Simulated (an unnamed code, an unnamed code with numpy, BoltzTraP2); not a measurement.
# TiO2 (Anatase): band edges, effective masses and transport

Wanted: the gap, valleys, effective masses and constant-relaxation-time transport of TiO2 (Anatase).

Calculated with the unnamed code; DFT PBEsol, scalar-relativistic, plane waves, PAW.

**What experiment says.**

“Part I: determination of a structure/property transformation mechanism responsible for changes in the point of zero change of anatase titania with decreasing particle size” (2024, pmc:11477903) reports for TiO2, anatase, by UV-VIS-NIR reflection spectroscopy (commercial powder, mean particle diameter 126 nm, hand pressed, 300 K): band gap (indirect optical gap from reflection cut-off wavelength, 126 nm …) 3.293 eV [Gap from reflection cut-off wavelength, not a Tauc fit; hand-pressed powder; same powder …].

Report form: the programs' logs are mostly left out.

### 1. Starting point

The structure is tetragonal, space group I4_1/amd (No. 141). Conventional cell: a = 3.784 Å, b = 3.784 Å, c = 9.515 Å, α = 90.00°, β = 90.00°, γ = 90.00°. Ti has 6 O at 1.93 to 1.98 Å nearest. Nearest to O lie 3 Ti at 1.93 to 1.98 Å. Farther neighbours and most contacts between anions are not listed.

### 2. A first look on a coarse mesh

A coarse mesh with broad smearing shows cheaply whether there is a gap and how far the cell is from rest. The later settings follow from it.

input.yaml reads:

```yaml
crystal:
  lattice:
    - [-1.8921, 1.8921, 4.7573]
    - [1.8921, -1.8921, 4.7573]
    - [1.8921, 1.8921, -4.7573]
  atoms:
    - { symbol: Ti, position: [0.0, 0.0, 0.0] }
    - { symbol: Ti, position: [0.75, 0.25, 0.5] }
    - { symbol: O, position: [0.2081, 0.2081, 0.0] }
    - { symbol: O, position: [0.9581, 0.4581, 0.5] }
    - { symbol: O, position: [0.5419, 0.0419, 0.5] }
    - { symbol: O, position: [0.7919, 0.7919, 0.0] }
kpoints:
  mp_grid: { grid: [6, 6, 6] }
hamiltonian:
  xc: pbesol
scf:
  occupations: { method: gaussian, width: 0.05 }
output:
  forces: true
  stress: true
  eigenvalues: true
```

Launch:

```bash
$ dft run input.yaml --threads 4 --pin off --max-ram 16384MiB --backend cpu --events-out ev --progress --plain --runs-dir out
```

The job ended after 1.4 s (4 threads of Arm Neoverse V2, shared host; peak memory 0.38 GiB; 3.7 s of CPU time).

Numbers from this step:

| Property | Result |
| --- | --- |
| free energy | -7199.7315 eV |
| pressure | -1.062 GPa |
| energy per atom | -1199.9553 eV |
| volume per atom | 11.35 Å³ |
| VBM k | 0, 0, -0.5 |
| CBM k | 0, 0, 0 |
| gap on the ground-state mesh | 2.121 eV |
| direct gap on the ground-state mesh | 2.430 eV |

The cell starts stretched (-1.1 GPa), and the mesh shows a gap of 2.12 eV.

### 3. The cell as tabulated

The cell keeps its given size, so that the results do not carry the functional's error in volume. The ions relax in it.

input.yaml, the sections that differ from step 2:

```yaml
kpoints:
  mp_grid: { grid: [10, 10, 10] }
scf:
  occupations: { method: gaussian, width: 0.02 }
output:
  forces: true
  stress: true
  eigenvalues: true
  populations: true
relax:
  adjacent_minimum: "off"
  f_tol: 0.001
  max_steps: 60
# crystal, hamiltonian: as in step 2
```

The job ended after 8.1 s (4 threads; peak memory 0.49 GiB).

No atom moved by 0.005 Å in the relaxation.

Numbers from this step:

- free energy: -7199.7314 eV
- pressure: -1.028 GPa
- energy per atom: -1199.9552 eV
- VBM k: 0, 0, 0.4
- gap on the ground-state mesh: 2.091 eV
- direct gap on the ground-state mesh: 2.421 eV

### 4. Bands over the whole zone

A mesh of 16×16×16 points at fixed density shows where the extrema lie and feeds the interpolation.

input.yaml reads:

```yaml
crystal:
  lattice:
    - [-1.8921, 1.8921, 4.7573]
    - [1.8921, -1.8921, 4.7573]
    - [1.8921, 1.8921, -4.7573]
  atoms:
    - { symbol: Ti, position: [0.0, 0.0, 0.0] }
    - { symbol: Ti, position: [0.75, 0.25, 0.5] }
    - { symbol: O, position: [0.2080370225, 0.2080370225, 0.0] }
    - { symbol: O, position: [0.9580370225, 0.4580370225, 0.5] }
    - { symbol: O, position: [0.5419629775, 0.0419629775, 0.5] }
    - { symbol: O, position: [0.7919629775, 0.7919629775, 0.0] }
kpoints:
  mp_grid: { grid: [10, 10, 10] }
  band_path:
    path:
      - [[0.0, 0.0, 0.0], [0.0, 0.0, 0.5], [0.25, 0.25, 0.25], [0.0, 0.5, 0.0], [0.0, 0.0, 0.0], [0.5, 0.5, -0.5], [0.28954641, 0.71045359, -0.28954641]]
      - [[-0.28954641, 0.28954641, 0.28954641], [0.0, 0.0, 0.0]]
      - [[0.0, 0.0, 0.5], [-0.07909283, 0.07909283, 0.5]]
      - [[0.5, 0.5, -0.07909283], [0.5, 0.5, -0.5]]
    npoints: 8
hamiltonian:
  xc: pbesol
scf:
  occupations: { method: gaussian, width: 0.01 }
  n_extra_bands: 12
output:
  eigenvalues: true
  boltztrap: { nscf_kmesh: [16, 16, 16] }
checkpoint:
  read: start.run
  write: ck
  compress: false
  write_wavefunctions: false
  write_every: 100000
```

Elapsed: 10 s, on 4 threads; peak memory 0.61 GiB; 38 s of CPU time.

This step gave:

| Property | Result |
| --- | --- |
| free energy | -7199.7315 eV |

The electronic bands at the labelled points (eV, zero at the Fermi level of the run; v1 is the highest filled band, c1 the lowest empty one):

| point | v4 | v3 | v2 | v1 | c1 | c2 | c3 | c4 |
| --- | --- | --- | --- | --- | --- | --- | --- | --- |
| Γ | -1.79 | -1.79 | -1.51 | -1.51 | 1.04 | 1.81 | 2.96 | 2.96 |
| halfway | -2.88 | -2.01 | -1.63 | -1.29 | 1.94 | 2.10 | 2.48 | 2.71 |
| X | -3.12 | -3.12 | -1.08 | -1.08 | 2.31 | 2.31 | 2.80 | 2.80 |
| halfway | -2.86 | -2.86 | -1.17 | -1.17 | 2.39 | 2.39 | 2.73 | 2.73 |
| P | -2.64 | -2.64 | -1.29 | -1.29 | 2.55 | 2.55 | 2.58 | 2.58 |
| halfway | -2.94 | -2.01 | -1.63 | -1.39 | 2.11 | 2.25 | 2.65 | 2.68 |
| N | -3.03 | -2.00 | -1.87 | -1.67 | 2.19 | 2.52 | 2.54 | 2.64 |
| halfway | -2.40 | -1.84 | -1.81 | -1.55 | 1.92 | 2.20 | 2.30 | 2.58 |
| Γ | -1.79 | -1.79 | -1.51 | -1.51 | 1.04 | 1.81 | 2.96 | 2.96 |
| halfway | -2.10 | -2.10 | -1.27 | -1.27 | 1.15 | 1.69 | 2.80 | 2.80 |
| M | -2.30 | -2.30 | -1.15 | -1.15 | 1.41 | 1.41 | 2.75 | 2.75 |
| halfway | -2.35 | -1.75 | -1.65 | -1.59 | 1.68 | 2.17 | 2.38 | 2.51 |
| S | -2.23 | -1.98 | -1.95 | -1.85 | 2.17 | 2.45 | 2.54 | 2.60 |
| jump to S0 | -2.23 | -1.98 | -1.95 | -1.85 | 2.17 | 2.45 | 2.54 | 2.60 |
| halfway | -2.55 | -1.96 | -1.85 | -1.60 | 2.08 | 2.28 | 2.30 | 2.60 |
| Γ | -1.79 | -1.79 | -1.51 | -1.51 | 1.04 | 1.81 | 2.96 | 2.96 |
| jump to X | -3.12 | -3.12 | -1.08 | -1.08 | 2.31 | 2.31 | 2.80 | 2.80 |
| halfway | -3.08 | -3.08 | -1.09 | -1.09 | 2.31 | 2.31 | 2.79 | 2.79 |
| R | -2.96 | -2.96 | -1.12 | -1.12 | 2.28 | 2.28 | 2.74 | 2.74 |
| jump to G | -2.96 | -2.96 | -1.12 | -1.12 | 2.28 | 2.28 | 2.74 | 2.74 |
| halfway | -2.13 | -2.13 | -1.57 | -1.57 | 2.01 | 2.01 | 2.52 | 2.52 |
| M | -2.30 | -2.30 | -1.15 | -1.15 | 1.41 | 1.41 | 2.75 | 2.75 |

On this path the gap is indirect, 2.07 eV, with the valence top between Γ and X and the conduction bottom at Γ. The least direct gap is 2.42 eV.

### 5. Locating the extrema

An extremum need not lie on a mesh point. Small steps around each candidate give slope and curvature, and a Newton step moves towards the true extremum.

input.yaml, the sections that differ from step 4:

```yaml
kpoints:
  mp_grid: { grid: [10, 10, 10] }
output:
  eigenvalues: true
  eigenstates:
    kpoints:
      - [0.0, 0.0, 0.4375]
      - [-0.016815474, 0.016815474, 0.454315474]
      - [0.016815474, -0.016815474, 0.454315474]
      - [0.042279084, 0.042279084, 0.395220916]
      - [0.0, 0.0, 0.461280672]
      - [-0.023780672, 0.023780672, 0.4375]
      - [0.018005491, 0.041786163, 0.419494509]
      - [-0.041786163, -0.018005491, 0.479286163]
      - [0.041786163, 0.018005491, 0.419494509]
      - [-0.018005491, -0.041786163, 0.479286163]
      - [0.016815474, -0.016815474, 0.420684526]
      - [-0.016815474, 0.016815474, 0.420684526]
      - [-0.042279084, -0.042279084, 0.479779084]
      - [0.0, 0.0, 0.413719328]
      - [0.023780672, -0.023780672, 0.4375]
      - [-0.018005491, -0.041786163, 0.455505491]
      - [0.041786163, 0.018005491, 0.395713837]
      - [-0.041786163, -0.018005491, 0.455505491]
      - [0.018005491, 0.041786163, 0.395713837]
# crystal, hamiltonian, scf, checkpoint: as in step 4
```

The job ended after 2.6 s (4 threads; peak memory 0.47 GiB).

### 6. Effective masses

Central differences along 13 directions give the curvature at each extremum. Two step lengths are used, which the caption names.

input.yaml, the sections that differ from step 5:

```yaml
output:
  eigenvalues: true
  eigenstates:
    kpoints:
      - [0.0, 0.0, 0.0]
      - [-0.002409097, 0.002409097, 0.002409097]
      - [0.002409097, -0.002409097, 0.002409097]
      - [0.006057182, 0.006057182, -0.006057182]
      - [0.0, 0.0, 0.003406977]
      - [-0.003406977, 0.003406977, 0.0]
      - [0.002579586, 0.005986563, -0.002579586]
      - [-0.005986563, -0.002579586, 0.005986563]
      [... 151 more points cut here ...]
# crystal, kpoints, hamiltonian, scf, checkpoint: as in step 5
```

Elapsed: 5.6 s, on 4 threads; peak memory 0.47 GiB.

Numbers from this step:

```
gap                             : 2.074 eV
least direct gap at the extrema : 2.556 eV
```

Principal masses from central differences at 0.008 and 0.03 1/Å; none where several bands meet, where no mass tensor could be fitted or where the gap at the point is too small for a parabola. Band extrema:

| band | point | k1 | k2 | k3 | valleys in the zone | degeneracy | E - E_VBM (eV) | direct gap there (eV) | m1 (m_e) | m2 (m_e) | m3 (m_e) | DOS mass of one valley (m_e) | conductivity mass (m_e) | non-parabolicity (1/eV) |
| --- | --- | --- | --- | --- | --- | --- | --- | --- | --- | --- | --- | --- | --- | --- |
| conduction | Γ | 0 | 0 | 0 | 1 | 1 | 2.074 | 2.556 | 0.392 | 0.392 | 3.81 | 0.836 | 0.559 | - |
| valence | Γ-X 0.88 | 0 | 0 | 0.4378 | 4 | 1 | 0 | 3.235 | 0.903 | 1.68 | 2.2 | 1.49 | 1.39 | - |
| valence | M | -0.5 | -0.5 | -0.5 | 1 | 2 | -0.1247 | 2.567 | - | - | - | - | - | - |

Cartesian directions of the cell. Directional masses, by row:

| band | point | branch from the edge | offset from the edge (eV) | m along 100 (m_e) | m along 010 (m_e) | m along 001 (m_e) | m along 110 (m_e) | m along 101 (m_e) | m along 011 (m_e) | m along 111 (m_e) |
| --- | --- | --- | --- | --- | --- | --- | --- | --- | --- | --- |
| conduction | Γ | 1 | 0 | 0.392 | 0.392 | 3.78 | 0.392 | 0.711 | 0.711 | 0.559 |
| valence | Γ-X 0.88 | 1 | 0 | 1.91 | 1.91 | 0.904 | 1.68 | 1.22 | 1.22 | 1.3 |
| valence | M | 1 | 0 | 0.639 | 0.639 | 3.66 | 0.593 | 1.09 | 1.09 | 0.818 |
| valence | M | 2 | 0 | 0.551 | 0.551 | 3.66 | 0.593 | 0.961 | 0.961 | 0.805 |

Band alignment, in eV, zero at the valence-band maximum:

|  | energy (eV) |
| --- | --- |
| conduction Γ | 2.07 |
| valence Γ-X 0.88 | 0.00 |
| valence M | -0.12 |
| valence M | -0.12 |

The refined gap is 2.074 eV, 17 meV under the value on the ground-state mesh, which misses an extremum.

### 7. Transport from the interpolated bands

The bands are interpolated by star functions and summed on a fine mesh. With rigid bands and one relaxation time τ, the Seebeck coefficient is free of τ and the conductivities scale with it.

This step: DFT PBEsol, scalar-relativistic, plane waves, PAW (unnamed code with numpy post-processing).

Numbers from this step:

```
hole density-of-states mass at 300 K     : 4.04 m_e, all valleys
electron density-of-states mass at 300 K : 0.857 m_e, all valleys; rough where light
gap used                                 : 2.074 eV
```

Rigid bands, constant relaxation time; rows that the mesh does not resolve are left out; y agrees with x. Transport, by row, the first 40 of 48 rows:

| T (K) | doping (cm^-3, + holes) | mu - E_VBM (eV) | S x (uV/K) | S z (uV/K) | sigma/tau x (1/(Ω m s)) | sigma/tau z (1/(Ω m s)) | kappa_e/tau x (W/(m K s)) | kappa_e/tau z (W/(m K s)) | S² sigma/tau x (W/(m K² s)) | S² sigma/tau z (W/(m K² s)) | R_H, B along z (cm³/C) | Lorenz number (1e-8 V²/K²) | conductivity mass (m_e) | minority/majority carriers | mean S with tau ~ 1/DOS (uV/K) |
| --- | --- | --- | --- | --- | --- | --- | --- | --- | --- | --- | --- | --- | --- | --- | --- |
| 300 | -1.00e21 | 2.424 | -29.3 | -8.8 | 4.72e19 | 4.27e18 | 3.39e14 | 2.76e13 | 4.06e10 | 3.31e8 | -0.00626 | 2.38 | 0.857 | 3.80e-42 | -1.8 |
| 300 | -3.00e20 | 2.247 | -59.2 | -58.4 | 1.74e19 | 1.79e18 | 1.20e14 | 1.21e13 | 6.10e10 | 6.10e9 | -0.0209 | 2.29 | 0.691 | 1.20e-38 | -30.2 |
| 300 | -1.00e20 | 2.156 | -109.6 | -109.8 | 6.37e18 | 6.53e17 | 4.02e13 | 4.11e12 | 7.64e10 | 7.87e9 | -0.0626 | 2.1 | 0.632 | 1.20e-36 | -72.1 |
| 300 | -3.00e19 | 2.098 | -190.2 | -190.6 | 1.99e18 | 2.04e17 | 1.16e13 | 1.19e12 | 7.20e10 | 7.40e9 | -0.209 | 1.94 | 0.606 | 3.90e-35 | -145.4 |
| 300 | -1.00e19 | 2.061 | -277 | -277.3 | 6.73e17 | 6.88e16 | 3.78e12 | 3.88e11 | 5.16e10 | 5.29e9 | -0.626 | 1.87 | 0.598 | 4.90e-34 | -228.5 |
| 300 | -3.00e18 | 2.026 | -377.8 | -378 | 2.03e17 | 2.07e16 | 1.12e12 | 1.15e11 | 2.90e10 | 2.96e9 | -2.09 | 1.85 | 0.595 | 6.20e-33 | -327.8 |
| 300 | -1.00e18 | 1.997 | -471.6 | -471.8 | 6.77e16 | 6.92e15 | 3.73e11 | 3.83e10 | 1.51e10 | 1.54e9 | -6.26 | 1.84 | 0.594 | 5.70e-32 | -421.1 |
| 300 | -1.00e17 | 1.937 | -669.6 | -669.8 | 6.78e15 | 6.93e14 | 3.73e10 | 3.82e9 | 3.04e9 | 3.11e8 | -62.6 | 1.83 | 0.593 | 5.80e-30 | -618.9 |
| 300 | 1.00e17 | 0.197 | 869.5 | 862.1 | 1.39e15 | 2.53e15 | 8.86e9 | 1.26e10 | 1.05e9 | 1.88e9 | 59.2 | 1.9 | 1.59 | 5.80e-30 | 805.4 |
| 300 | 1.00e18 | 0.1374 | 671.1 | 663.7 | 1.39e16 | 2.53e16 | 8.86e10 | 1.26e11 | 6.27e9 | 1.11e10 | 5.92 | 1.9 | 1.59 | 5.80e-32 | 607 |
| 300 | 3.00e18 | 0.1089 | 576.6 | 569.1 | 4.17e16 | 7.59e16 | 2.66e11 | 3.79e11 | 1.39e10 | 2.46e10 | 1.97 | 1.9 | 1.59 | 6.50e-33 | 512.5 |
| 300 | 1.00e19 | 0.0775 | 473.3 | 465.7 | 1.39e17 | 2.53e17 | 8.88e11 | 1.26e12 | 3.11e10 | 5.48e10 | 0.592 | 1.91 | 1.59 | 5.70e-34 | 409.1 |
| 300 | 3.00e19 | 0.0482 | 380 | 371.9 | 4.15e17 | 7.55e17 | 2.67e12 | 3.78e12 | 5.99e10 | 1.04e11 | 0.198 | 1.92 | 1.6 | 6.20e-35 | 315.7 |
| 300 | 1.00e20 | 0.0142 | 280.9 | 271.3 | 1.36e18 | 2.48e18 | 8.99e12 | 1.26e13 | 1.08e11 | 1.83e11 | 0.0597 | 1.96 | 1.62 | 5.00e-36 | 216.3 |
| 300 | 3.00e20 | -0.0221 | 199.2 | 184.8 | 3.95e18 | 7.18e18 | 2.74e13 | 3.73e13 | 1.57e11 | 2.45e11 | 0.0202 | 2.04 | 1.68 | 4.10e-37 | 134.1 |
| 300 | 1.00e21 | -0.0771 | 131.4 | 101.8 | 1.26e19 | 2.13e19 | 9.28e13 | 1.15e14 | 2.17e11 | 2.20e11 | 0.00624 | 2.16 | 1.82 | 1.50e-38 | 66 |
| 600 | -1.00e21 | 2.412 | -58.6 | -30.2 | 4.56e19 | 3.87e18 | 6.17e14 | 4.56e13 | 1.57e11 | 3.54e9 | -0.00631 | 2.24 | 0.89 | 3.70e-21 | -11.3 |
| 600 | -3.00e20 | 2.231 | -111.3 | -103.6 | 1.67e19 | 1.67e18 | 2.08e14 | 1.83e13 | 2.06e11 | 1.80e10 | -0.0211 | 2.06 | 0.725 | 4.10e-19 | -63.6 |
| 600 | -1.00e20 | 2.128 | -182.8 | -179.2 | 5.98e18 | 6.09e17 | 6.93e13 | 6.45e12 | 2.00e11 | 1.95e10 | -0.0631 | 1.92 | 0.672 | 9.00e-18 | -131.3 |
| 600 | -3.00e19 | 2.047 | -276.7 | -274.1 | 1.85e18 | 1.88e17 | 2.05e13 | 1.94e12 | 1.42e11 | 1.42e10 | -0.21 | 1.85 | 0.653 | 1.40e-16 | -222.6 |
| 600 | -1.00e19 | 1.984 | -368.3 | -366 | 6.22e17 | 6.34e16 | 6.81e12 | 6.48e11 | 8.44e10 | 8.50e9 | -0.63 | 1.82 | 0.647 | 1.40e-15 | -313.2 |
| 600 | -3.00e18 | 1.92 | -470.9 | -468.8 | 1.87e17 | 1.91e16 | 2.04e12 | 1.94e11 | 4.15e10 | 4.20e9 | -2.1 | 1.81 | 0.645 | 1.70e-14 | -415.5 |
| 600 | -1.00e18 | 1.863 | -565.3 | -563.1 | 6.25e16 | 6.37e15 | 6.79e11 | 6.47e10 | 2.00e10 | 2.02e9 | -6.3 | 1.81 | 0.644 | 1.50e-13 | -509.7 |
| 600 | -1.00e17 | 1.743 | -763.6 | -761.4 | 6.25e15 | 6.37e14 | 6.79e10 | 6.47e9 | 3.64e9 | 3.69e8 | -63 | 1.81 | 0.644 | 1.50e-11 | -707.9 |
| 600 | 1.00e17 | 0.4556 | 999.9 | 944.6 | 1.31e15 | 1.88e15 | 1.82e10 | 1.39e10 | 1.31e9 | 1.67e9 | 61.6 | 1.87 | 1.88 | 1.50e-11 | 902.7 |
| 600 | 1.00e18 | 0.3365 | 801.5 | 746.2 | 1.31e16 | 1.88e16 | 1.82e11 | 1.39e11 | 8.41e9 | 1.04e10 | 6.16 | 1.87 | 1.88 | 1.50e-13 | 704.3 |
| 600 | 3.00e18 | 0.2797 | 706.9 | 651.5 | 3.93e16 | 5.62e16 | 5.46e11 | 4.17e11 | 1.96e10 | 2.39e10 | 2.05 | 1.87 | 1.88 | 1.70e-14 | 609.6 |
| 600 | 1.00e19 | 0.2173 | 603.3 | 547.8 | 1.31e17 | 1.87e17 | 1.82e12 | 1.39e12 | 4.76e10 | 5.62e10 | 0.616 | 1.87 | 1.88 | 1.50e-15 | 506.1 |
| 600 | 3.00e19 | 0.16 | 509.1 | 453.4 | 3.92e17 | 5.60e17 | 5.45e12 | 4.16e12 | 1.02e11 | 1.15e11 | 0.206 | 1.87 | 1.89 | 1.70e-16 | 411.9 |
| 600 | 1.00e20 | 0.0962 | 407.1 | 350.4 | 1.31e18 | 1.85e18 | 1.81e13 | 1.38e13 | 2.16e11 | 2.27e11 | 0.0617 | 1.87 | 1.9 | 1.50e-17 | 309.8 |
| 600 | 3.00e20 | 0.0349 | 317.1 | 257.9 | 3.90e18 | 5.37e18 | 5.40e13 | 4.07e13 | 3.92e11 | 3.57e11 | 0.0206 | 1.88 | 1.93 | 1.50e-18 | 219.8 |
| 600 | 1.00e21 | -0.0419 | 226.7 | 160.5 | 1.30e19 | 1.61e19 | 1.76e14 | 1.28e14 | 6.66e11 | 4.14e11 | 0.00623 | 1.91 | 2.01 | 1.00e-19 | 130.7 |
| 900 | -1.00e21 | 2.39 | -86.7 | -56.2 | 4.29e19 | 3.48e18 | 8.05e14 | 5.92e13 | 3.23e11 | 1.10e10 | -0.00646 | 2.08 | 0.947 | 5.80e-14 | -25 |
| 900 | -3.00e20 | 2.202 | -153.8 | -136.5 | 1.55e19 | 1.48e18 | 2.70e14 | 2.08e13 | 3.67e11 | 2.77e10 | -0.0214 | 1.91 | 0.779 | 2.20e-12 | -94.1 |
| 900 | -1.00e20 | 2.081 | -233.9 | -221.5 | 5.52e18 | 5.43e17 | 9.14e13 | 7.31e12 | 3.02e11 | 2.66e10 | -0.0641 | 1.82 | 0.73 | 3.10e-11 | -173.5 |
| 900 | -3.00e19 | 1.974 | -331.9 | -321.1 | 1.70e18 | 1.68e17 | 2.75e13 | 2.23e12 | 1.87e11 | 1.73e10 | -0.213 | 1.78 | 0.712 | 4.20e-10 | -270.7 |
| 900 | -1.00e19 | 1.885 | -424.8 | -414.5 | 5.70e17 | 5.66e16 | 9.16e12 | 7.47e11 | 1.03e11 | 9.72e9 | -0.64 | 1.77 | 0.706 | 4.00e-9 | -363.4 |
| 900 | -3.00e18 | 1.79 | -527.9 | -517.7 | 1.72e17 | 1.70e16 | 2.75e12 | 2.24e11 | 4.78e10 | 4.56e9 | -2.13 | 1.76 | 0.704 | 4.50e-8 | -466.4 |
| 900 | -1.00e18 | 1.704 | -622.4 | -612.3 | 5.72e16 | 5.68e15 | 9.16e11 | 7.49e10 | 2.22e10 | 2.13e9 | -6.4 | 1.76 | 0.704 | 4.10e-7 | -560.9 |
| 900 | -1.00e17 | 1.525 | -820.8 | -810.4 | 5.72e15 | 5.68e14 | 9.19e10 | 7.84e9 | 3.85e9 | 3.73e8 | -64 | 1.77 | 0.704 | 4.10e-5 | -759.2 |

Mean of the diagonal. The Seebeck coefficient by p-type doping:

| p-type doping (cm^-3) | 300 K (μV/K) | 600 K (μV/K) | 900 K (μV/K) |
| --- | --- | --- | --- |
| 1.0e17 | 867 | 981 | 1040 |
| 1.0e18 | 669 | 783 | 842 |
| 3.0e18 | 574 | 688 | 748 |
| 1.0e19 | 471 | 585 | 644 |
| 3.0e19 | 377 | 491 | 550 |
| 1.0e20 | 278 | 388 | 446 |
| 3.0e20 | 194 | 297 | 353 |
| 1.0e21 | 122 | 205 | 254 |

The density of states has structure finer than the step of the table below, so its rows give means over 0.2 eV, whole bins alone (the curve runs from -1.5 to 3.56 eV). Peaks (eV: height): -0.70: 9.30, 3.22: 12.7.

The density of states by energy, zero at the valence-band maximum; means over each step:

| energy (eV) | density of states (states/eV/cell) |
| --- | --- |
| -1.4 | 4.32 |
| -1.2 | 4.21 |
| -1.0 | 5.50 |
| -0.8 | 6.66 |
| -0.6 | 7.02 |
| -0.4 | 4.90 |
| -0.2 | 3.19 |
| 0.0 | 0.430 |
| 0.2 | 0 |
| 0.4 | 0 |
| 0.6 | 0 |
| 0.8 | 0 |
| 1.0 | 0 |
| 1.2 | 0 |
| 1.4 | 0 |
| 1.6 | 0 |
| 1.8 | 0 |
| 2.0 | 0.00540 |
| 2.2 | 0.147 |
| 2.4 | 0.340 |
| 2.6 | 0.667 |
| 2.8 | 1.57 |
| 3.0 | 4.73 |
| 3.2 | 8.69 |
| 3.4 | 6.00 |

Settings: bands on 16×16×16 points, 2109 star functions (5 a point), sums on 99×99×132; no shift of the gap.

The thermal density-of-states mass of electrons, 0.86 mₑ, agrees with 0.84 mₑ from the curvature and the valley count.

(Part 1 of 2 ends here.)

[Launcher and loader lines and one remark on files are left out of these logs.]

[Logs are printed without paths, hosts, clocks, repeated set-up lines and the standing remarks that a program may print on its own settings, such as how far it seeks lower states.]

[Hosts, paths, dates, database ids (printed as entryN), source tags and the programs' standing remarks are cut or masked in the printed files.]
